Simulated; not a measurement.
## Diamond (Fd-3m, 2 atoms a cell): the dielectric response by several routes

How strongly does Diamond (Fd-3m, 2 atoms a cell) screen? Routes: perturbation theory, a sum over states and the RPA step of G0W0.

Program: an electronic-structure code. Level of theory: linear response on PBE, plane waves, PAW. Results are calculated unless marked as measured.

This is a report of a sequence of runs, with most program output left out.

**1. Set-up**

It takes space group Fd-3m (No. 227, cubic). Conventional cell: a = 3.567 Å, b = 3.567 Å, c = 3.567 Å, α = 90.00°, β = 90.00°, γ = 90.00°. Nearest to C lie 4 C at 1.54 Å.

The cell and positions come from the Crystallography Open Database and are kept as given unless a step says otherwise.

**2. Response to a homogeneous field**

The response to a uniform field gives ε∞, a yardstick for the screening that GW builds on its mesh.

This step: dielectric response by perturbation theory, PBE, plane waves, PAW; PAW set soft_1.

File input.yaml:

```yaml
crystal:
  lattice:
    - [0.0, 1.78337, 1.78337]
    - [1.78337, 0.0, 1.78337]
    - [1.78337, 1.78337, 0.0]
  atoms:
    - { symbol: C, position: [0.0, 0.0, 0.0] }
    - { symbol: C, position: [0.25, 0.25, 0.25] }
kpoints:
  mp_grid: { grid: [10, 10, 10] }
hamiltonian:
  xc: pbe
  pseudopotentials: { kind: paw, paw: { folder: soft_1 } }
scf:
  occupations: { method: fixed }
dielectric: {}
```

The run is started by

```bash
dft run input.yaml --threads 3 --pin off --max-ram 92160MiB --backend cuda --events-out ev --progress --plain --runs-dir out --devices 1 --max-vram 13GiB
```

Elapsed: 16 s, on 1 × NVIDIA H100 80GB HBM3 (shared by 6 runs) with 3 threads of AMD EPYC 7R13 (Zen 3), shared host; peak memory 0.97 GiB.

This step gave:

```yaml
stated_error_of_eps_infinity: 0.016
```

One over ε∞ averages 0.17, somewhat under the quarter of exact exchange in PBE0.

High-frequency dielectric tensor:

```
5.84 0.00 0.00
0.00 5.84 0.00
0.00 0.00 5.84
```

The Born effective charge vanishes on all sites.

**3. Independent-particle spectrum**

The independent-particle spectrum shows where the oscillator strength lies, before excitons and local fields.

This step: independent-particle optics on PBE, plane waves, PAW; PAW set soft_1.

input.yaml, the sections that differ from step 2:

```yaml
kpoints:
  mp_grid: { grid: [12, 12, 12] }
scf:
  occupations: { method: fixed }
  n_extra_bands: 12
output:
  optics: { e_range: [0, 25], de: 0.1, sigma: 0.2 }
# crystal, hamiltonian: as in step 2
# dielectric: removed
```

Run time: 9 s. Hardware: 1 × NVIDIA H100 80GB HBM3 (shared by 6 runs) with 3 threads; peak memory 0.93 GiB; 8 s of CPU time.

This step gave:

```yaml
eps_infinity_without_local_fields_xx_yy_zz: 5.959, 5.959, 5.959
electrons_in_the_f_sum_xx_yy_zz: 7.189, 7.189, 7.189
bands_in_the_explicit_sum_the_static_value_is_completed_to_all_bands: 16
```

The sum gives ε∞ = 5.96 without local fields.

The ε₂, xx=yy=zz has structure finer than the step of the table below, so its rows give means over 1 eV, whole bins alone (the curve runs from 0 to 25 eV). Peaks (eV: height): 11.1: 28.7.

Independent particles, no local fields, Gaussian width 0.2 eV. ε₂, xx=yy=zz against photon energy; means over each step:

```
photon energy (eV)  ε₂, xx=yy=zz
                 4             0
                 5        0.0184
                 6          1.68
                 7          3.10
                 8          4.01
                 9          5.27
                10          7.79
                11          20.4
                12          12.4
                13          7.32
                14          5.65
                15          4.40
                16          3.33
                17          2.44
                18          1.80
                19          1.32
                20          1.00
                21         0.850
                22          1.22
                23          1.01
                24         0.866
```

The loss function, xx=yy=zz has structure finer than the step of the table below, so its rows give means over 0.5 eV, whole bins alone (the curve runs from 0 to 25 eV). Peaks (eV: height): 21.30: 0.992.

Independent particles, no local fields, Gaussian width 0.2 eV. Table of loss function, xx=yy=zz by photon energy; means over each step:

```
photon energy (eV)  loss function, xx=yy=zz
               5.0                   1.3e-5
               5.5                  0.00414
               6.0                   0.0199
               6.5                   0.0293
               7.0                   0.0347
               7.5                   0.0383
               8.0                   0.0407
               8.5                   0.0423
               9.0                   0.0430
               9.5                   0.0426
              10.0                   0.0406
              10.5                   0.0354
              11.0                   0.0316
              11.5                   0.0484
              12.0                   0.0690
              12.5                   0.0867
              13.0                    0.104
              13.5                    0.121
              14.0                    0.133
              14.5                    0.137
              15.0                    0.150
              15.5                    0.158
              16.0                    0.166
              16.5                    0.180
              17.0                    0.195
              17.5                    0.211
              18.0                    0.231
              18.5                    0.254
              19.0                    0.287
              19.5                    0.335
              20.0                    0.398
              20.5                    0.505
              21.0                    0.738
              21.5                    0.835
              22.0                    0.646
              22.5                    0.695
              23.0                    0.751
              23.5                    0.808
              24.0                    0.939
              24.5                    0.993
```

**4. RPA screening from the G0W0 run**

G0W0 replaces the xc potential by the self-energy, built once from these orbitals. Only a window of levels is corrected, while the sums run over the empty bands that the input names. This step takes PAW set soft_1 files.

This step: G0W0 on PBE, plane waves, PAW; PAW set soft_1.

input.yaml, the sections that differ from step 3:

```yaml
kpoints:
  mp_grid: { grid: [8, 8, 8] }
scf:
  occupations: { method: fixed }
gw:
  n_empty_bands: 72
  ecut_chi: 200.0
  qp_bands: [v2, c2]
  qp_kpoints: band_edges
  screening: { model: contour_deformation }
# crystal, hamiltonian: as in step 3
# output: removed
```

It took 17 s on 1 × NVIDIA H100 80GB HBM3 (shared by 6 runs) with 3 threads; peak memory 0.96 GiB; 13 s of CPU time.

Numbers from this step:

* bands summed: 76
* RPA ε∞ on this mesh (eigenvalues): 5.608, 5.608, 5.608
* plane waves in the screening matrix: 65
* G0W0 gap on the mesh: 5.472 eV
* k of the valence top: 0, 0, 0
* k of the conduction bottom: 0, 0.375, 0.375
* starting gap on the mesh: 4.141 eV
* least direct G0W0 gap on the computed points: 7.338 eV

The gap on the mesh goes from 4.14 eV to 5.47 eV, a correction of +1.33 eV. Between the two edge states, bare exchange in place of the xc potential would open the gap by 7.80 eV, and correlation takes back 6.47 eV.

Mean over the mesh in bins of 0.25 1/Å. The static inverse dielectric function, diagonal by length of q+G:

length of q+G (Å⁻¹), static inverse dielectric function, diagonal and a bar from the least value:
```
     0.51      0.217 
     0.74      0.251 #
     1.00      0.296 ###
     1.26      0.347 #####
     1.51      0.395 #######
     1.75      0.446 #########
     2.00      0.495 ###########
     2.27      0.548 #############
     2.53      0.593 ###############
     2.75      0.631 ################
     2.99      0.668 ##################
     3.24      0.705 ###################
     3.49      0.739 #####################
     3.76      0.770 ######################
     4.01      0.797 #######################
     4.24      0.820 ########################
     4.49      0.842 #########################
     4.75      0.863 #########################
     5.01      0.882 ##########################
     5.26      0.899 ###########################
     5.50      0.914 ###########################
     5.75      0.928 ############################
     5.99      0.941 ############################
     6.25      0.952 #############################
     6.51      0.962 #############################
     6.75      0.969 ##############################
     7.00      0.975 ##############################
     7.19      0.979 ##############################
```

**5. The values together**

Times are wall times on 1 × NVIDIA H100 80GB HBM3 (shared by 6 runs) with 3 threads of AMD EPYC 7R13 (Zen 3), shared host, good to a factor of about two.

```
                                          method                                mesh  ε∞, low  middle  high  mean  time
perturbation theory (local fields and xc kernel)  10×10×10 (response on 1000 points)     5.84    5.84  5.84  5.84  16 s
               sum over states (no local fields)                            12×12×12     5.96    5.96  5.96  5.96   9 s
           RPA with local fields, on the GW mesh                               8×8×8     5.61    5.61  5.61  5.61  17 s
```

**6. What came out**

| Quantity | Value |
| --- | --- |
| perturbation theory (local fields and xc kernel) | 5.84, 5.84, 5.84 |
| sum over states (no local fields) | 5.96, 5.96, 5.96 |
| RPA with local fields, on the GW mesh | 5.61, 5.61, 5.61 |

**Reading.** The ε₂, xx=yy=zz has its highest peak at 11.1 eV. The loss function, xx=yy=zz has a distinct peak at 21.3 eV. The sum without local fields gives 5.96 in the mean against 5.84 by perturbation theory; local fields lower ε∞ and the xc kernel gives part of it back, though the sum also carries the error of its own mesh. The RPA values on the 8×8×8 mesh average 0.96 times those of perturbation theory (means 5.61 and 5.84). Without the xc kernel RPA should lie a little lower, as the mean does. PBE usually puts the gap too low, which tends to raise ε∞. Ions are clamped, so the lattice part of the static constant is not in these numbers.

[Paths, hosts, dates, memory and timing lines, banners, echoed tables and standing remarks are left out of the program output.]

[Logs are printed without paths, hosts, clocks, repeated set-up lines and the standing remarks that a program may print on its own settings, such as how far it seeks lower states.]

[Runs of the session that timed out or met a known fault of the program may be left out.]

[Cells called generated may have been cut or substituted from an entry of the Crystallography Open Database or the Materials Project.]

[Hosts, paths, dates, database ids (printed as entryN), source tags and the programs' standing remarks are cut or masked in the printed files.]
